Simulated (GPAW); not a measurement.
# Mg K ELNES/XANES of MgO (P6_3mc) from DFT, part 2 of 2

How does the Mg K edge of MgO (P6_3mc) move when the bonds are compressed or stretched?

GPAW 26.7.0; X-ray absorption from dipole matrix elements to empty bands, plane-wave PAW LDA.

So far. Step 8 (Spectrum with FCH, Mg atom 1): The scaled spectrum changes by 5 % r.m.s. The highest intensity below 16 eV goes from 9.7 eV (2.22) to 9.8 eV (2.19). Step 10 (Spectrum with FCH, Mg atom 1): Against the first run the r.m.s. difference is 4 %. The highest intensity below 16 eV goes from 9.7 eV (2.22) to 9.6 eV (2.25).

### 12. Spectrum with FCH, Mg atom 1

Changed against the first core-hole run: volume scale from 1 to 1.06.

xas.py

```python
import numpy as np
from ase import Atoms
from ase.parallel import parprint, paropen
from gpaw import GPAW, PW, FermiDirac, Mixer, MixerDif, setup_paths
from gpaw.test import gen
setup_paths.insert(0, '.')
gen('Mg', name='fch1s', xcname='LDA', corehole=(1, 0, 1), write_xml=True)
from gpaw.mpi import world
world.barrier()

atoms = Atoms('Mg6O6',
    cell=[[5.05899304, 2.92081099, 0],
     [0, -5.84162198, 0],
     [1.68633101, 2.92081099, -5.08061004]],
    scaled_positions=[[0.50071991, 0.83261342, 0.49784026],
     [0.83405325, 0.49928009, 0.49784026],
     [0.16738658, 0.16594675, 0.49784026],
     [0.00071991, 0.66594675, 0.99784026],
     [0.33405325, 0.33261342, 0.99784026],
     [0.66738658, 0.99928009, 0.99784026],
     [0.63414675, 0.69918658, 0.09755974],
     [0.96748009, 0.36585325, 0.09755974],
     [0.30081342, 0.03251991, 0.09755974],
     [0.13414675, 0.53251991, 0.59755974],
     [0.46748009, 0.19918658, 0.59755974],
     [0.80081342, 0.86585325, 0.59755974]],
    pbc=True)
atoms.calc = calc = GPAW(legacy_gpaw=True, mode=PW(500, force_complex_dtype=True), xc='LDA', setups={0: 'fch1s'},
    kpts={'size': (4, 4, 4), 'gamma': True}, occupations=FermiDirac(0.02),
    charge=0, mixer=Mixer(0.1, 5, 50), maxiter=150,
    convergence={'density': 0.0001, 'eigenstates': 1e-6}, txt='scf.txt')
energy = atoms.get_potential_energy() + calc.get_reference_energy()
ef = calc.get_fermi_level()
out = dict(energy=energy, fermi=ef, forces=atoms.get_forces().tolist())
parprint(f'all-electron energy {energy:.4f} eV, Fermi level {ef:.4f} eV')
ev = np.array([[calc.get_eigenvalues(k, s) for k in range(len(calc.get_ibz_k_points()))] for s in range(calc.get_number_of_spins())])
out['homo'], out['lumo'], out['counts'] = ev[ev < ef].max(), ev[ev > ef].min(), sorted(set((ev < ef).sum((0, 2)).tolist()))
out['filled'] = (ev[:, 0] < ef).sum(1).tolist()

from ase.units import Ha
from gpaw.xas import dipole_matrix_elements
nb = int(calc.get_number_of_electrons() / 2) + 92
top, nb = nb, nb + 8 + nb // 12
nscf = calc.fixed_density(kpts={'size': (5, 5, 5), 'gamma': True}, nbands=nb,
    convergence={'bands': top, 'eigenstates': 5e-3}, maxiter=60, txt='nscf.txt')
cell = atoms.cell.array
ops = [cell.T @ U.T @ np.linalg.inv(cell.T) for U in nscf.wfs.kd.symmetry.op_scc]
filled = [48]  # bands filled in the ground state, by spin
E = np.arange(-6, 34, 0.1)
fwhm = np.interp(E, [4, 25], [0.9, 3.5])
Y, X, zero, highest = 0, 0, 1e9, 1e9
for spin in range(nscf.get_number_of_spins()):
    wfs = nscf.wfs
    mine = wfs.bd.get_slice()  # this rank's bands
    A = dipole_matrix_elements(wfs.setups[0])
    eps = np.zeros((wfs.kd.nibzkpts, nb))
    d = np.zeros((3, A.shape[1], wfs.kd.nibzkpts, nb), complex)
    for kpt in wfs.kpt_u:
        if kpt.s == spin and 0 in kpt.P_ani:
            eps[kpt.k, mine] = kpt.eps_n * Ha
            d[:, :, kpt.k, mine] = (kpt.weight * wfs.nspins / 2) ** 0.5 * np.inner(A, kpt.P_ani[0])
    world.sum(eps)
    world.sum(d)
    T = np.einsum('amkn,bmkn->abkn', d, d.conj()).real
    T = sum(np.einsum('ai,ijkn,bj->abkn', R, T, R) for R in ops) / len(ops)
    empty = np.ones_like(eps, bool) & (np.arange(nb) >= filled[spin])
    zero, highest = min(zero, eps[empty].min()), min(highest, eps[:, top - 1].min())
    lines = [(eps, T, empty)] if spin == 0 else lines + [(eps, T, empty)]
for eps, T, empty in lines:
    f = np.einsum('aakn->akn', T).reshape(3, -1)
    x = eps.ravel() - zero
    w = np.interp(x, E, fwhm) / 2.35482
    g = np.exp(-0.5 * ((E[:, None] - x) / w) ** 2) / (w * (2 * np.pi) ** 0.5)
    Y = Y + (f * empty.ravel()) @ g.T
    X = X + (f * ~empty.ravel()) @ g.T
out.update(E=E.round(2).tolist(), xas=Y.tolist(), xes=X.tolist(), zero=zero, valid=highest - zero, nk=len(eps), nb=nb)
for i in range(0, len(E), 10):
    parprint(f'{E[i]:7.2f}', *(f'{v:10.3e}' for v in Y[:, i]))
import json
with paropen('out.json', 'w') as f:
    json.dump(out, f)
```

Run with:

```bash
$ OMP_NUM_THREADS=1 mpirun -n 4 gpaw python xas.py
```

The job ended after 2 min (4 MPI ranks of Intel Xeon Platinum 8488C (Sapphire Rapids), shared host; peak memory 0.58 GiB; 8.1 min of CPU time).

```
E (eV)  first run  this run
  -2.0       0.00      0.00
  -1.0       0.00      0.00
   0.0       0.00      0.00
   1.0       0.02      0.02
   2.0       0.08      0.08
   3.0       0.54      0.50
   4.0       1.84      1.83
   5.0       0.82      0.93
   6.0       0.67      0.74
   7.0       1.05      1.12
   8.0       1.07      1.20
   9.0       1.85      2.05
  10.0       2.16      2.08
  11.0       1.36      1.18
  12.0       0.87      0.84
  13.0       0.95      1.05
  14.0       1.26      1.25
  15.0       1.19      1.04
  16.0       0.95      0.90
  17.0       0.90      0.91
  18.0       0.94      0.95
  19.0       0.97      0.89
  20.0       0.85      0.72
  21.0       0.67      0.56
  22.0       0.54      0.48
  23.0       0.47      0.42
  24.0       0.40      0.38
  25.0       0.37      0.40
  26.0       0.41      0.50
  27.0       0.52      0.61
  28.0       0.63      0.66
  29.0       0.66      0.63
  30.0       0.62      0.56
  31.0       0.55      0.51
```

Against the first run the r.m.s. difference is 9 %. The highest intensity below 16 eV goes from 9.7 eV (2.22) to 9.5 eV (2.28).

The photon energy of the zero moves by +0.00 eV.

### 13. The volumes side by side

```csv
volume,nearest distance (Å),shift of the zero (eV),maximum 1 (eV above own zero),maximum 2 (eV above own zero),maximum 3 (eV above own zero),maximum 4 (eV above own zero)
0.94,1.933,+0.02,4.0,9.9,14.8,19.5
0.97,1.953,+0.01,4.0,9.8,14.5,19.1
1,1.973,+0.00,4.0,9.7,14.3,18.8
1.03,1.993,-0.00,4.1,9.6,14.1,18.5
1.06,2.012,+0.00,4.1,9.5,13.9,18.1
```

The curves, each shifted by its zero's change so that they share one photon-energy axis, counted from the zero at V × 1:

```csv
E (eV),V × 0.94,V × 0.97,V × 1,V × 1.03,V × 1.06
-2.0,0.00,0.00,0.00,0.00,0.00
-1.0,0.00,0.00,0.00,0.00,0.00
0.0,0.00,0.00,0.00,0.00,0.00
1.0,0.02,0.02,0.02,0.02,0.02
2.0,0.08,0.08,0.08,0.08,0.08
3.0,0.60,0.57,0.54,0.52,0.50
4.0,1.84,1.84,1.84,1.83,1.83
5.0,0.72,0.77,0.82,0.87,0.93
6.0,0.64,0.65,0.67,0.70,0.74
7.0,0.97,1.01,1.05,1.08,1.12
8.0,0.96,1.01,1.07,1.13,1.20
9.0,1.62,1.74,1.85,1.95,2.05
10.0,2.16,2.17,2.16,2.13,2.08
11.0,1.58,1.47,1.36,1.26,1.18
12.0,0.96,0.91,0.87,0.85,0.84
13.0,0.86,0.90,0.95,1.00,1.05
14.0,1.18,1.23,1.26,1.27,1.25
15.0,1.32,1.26,1.19,1.11,1.04
16.0,1.08,1.01,0.95,0.92,0.90
17.0,0.93,0.91,0.90,0.90,0.91
18.0,0.92,0.93,0.94,0.95,0.95
19.0,0.98,0.98,0.97,0.94,0.89
20.0,0.98,0.92,0.85,0.78,0.72
21.0,0.82,0.74,0.67,0.61,0.56
22.0,0.64,0.58,0.54,0.51,0.48
23.0,0.53,0.49,0.47,0.44,0.42
24.0,0.46,0.43,0.40,0.39,0.38
25.0,0.39,0.38,0.37,0.38,0.40
26.0,0.37,0.38,0.41,0.45,0.50
27.0,0.42,0.47,0.52,0.57,0.61
28.0,0.53,0.59,0.63,0.65,0.66
29.0,0.64,0.66,0.66,0.65,0.63
30.0,0.67,0.65,0.62,0.59,0.56
```

### 14. Outcome

```json
{
  "absorber and edge": "Mg K, atom 1 of the ground-state input (counted from 1)",
  "surroundings": "3 O at 1.97 Å and 1 O at 1.99 Å (tetrahedral, site symmetry 3m)",
  "highest intensity below 16 eV": "9.7 eV above the zero, height 2.22",
  "photon energy of the zero, with the added terms": "1294.4 eV (raw 1307.3 eV; LDA puts this hole about 6 eV below PBE, itself good to a few eV)"
}
```

What this shows: From V × 0.94 to V × 1.06 the nearest distance grows by 0.079 Å and the zero moves by -0.02 eV. Above their own zero, the maxima move from 4.0 to 4.1 eV, from 9.9 to 9.5 eV, from 14.8 to 13.9 eV and from 19.5 to 18.1 eV. The one highest in energy moves most, in the direction that the rule ΔE·R² ≈ constant for scattering resonances gives. The Mg K edge of atom 1, with 3 O at 1.97 Å and 1 O at 1.99 Å (tetrahedral, site symmetry 3m), has its highest intensity of the first 16 eV at 9.7 eV above the zero, near 1304 eV in photon energy (LDA puts this hole about 6 eV below PBE, itself good to a few eV), 2.2 times the mean level of the first 20 eV (Gaussian full width 0.9 eV up to 4 eV, rising linearly to 3.5 eV at 25 eV). At the Mg K edge of atom 1 polarisation matters most near 10.0 eV, where the curves differ by 2.3 on this scale. The holes are only 5.7 Å apart, so the shape is probably not converged with cell size; no larger cell was run here. The mesh is coarse (0.27 Å⁻¹ between points), so small maxima may be mesh ripples. The structure is a computed Materials Project entry and may be a hypothetical form.

[Logs are printed without paths, hosts, clocks, repeated set-up lines and the standing remarks that a program may print on its own settings, such as how far it seeks lower states.]

[Hosts, paths, dates, database ids (printed as entryN), source tags and the programs' standing remarks are cut or masked in the printed files.]

[Lists of maxima count a maximum above −3 eV only where it reaches 4 % of the highest in the window and stands out from its surroundings by 2 % of it (1.5 % where it reaches 55 %); shoulders and weaker maxima are passed over, and of the rest the first, up to two pre-edge ones and the few strongest are named.]
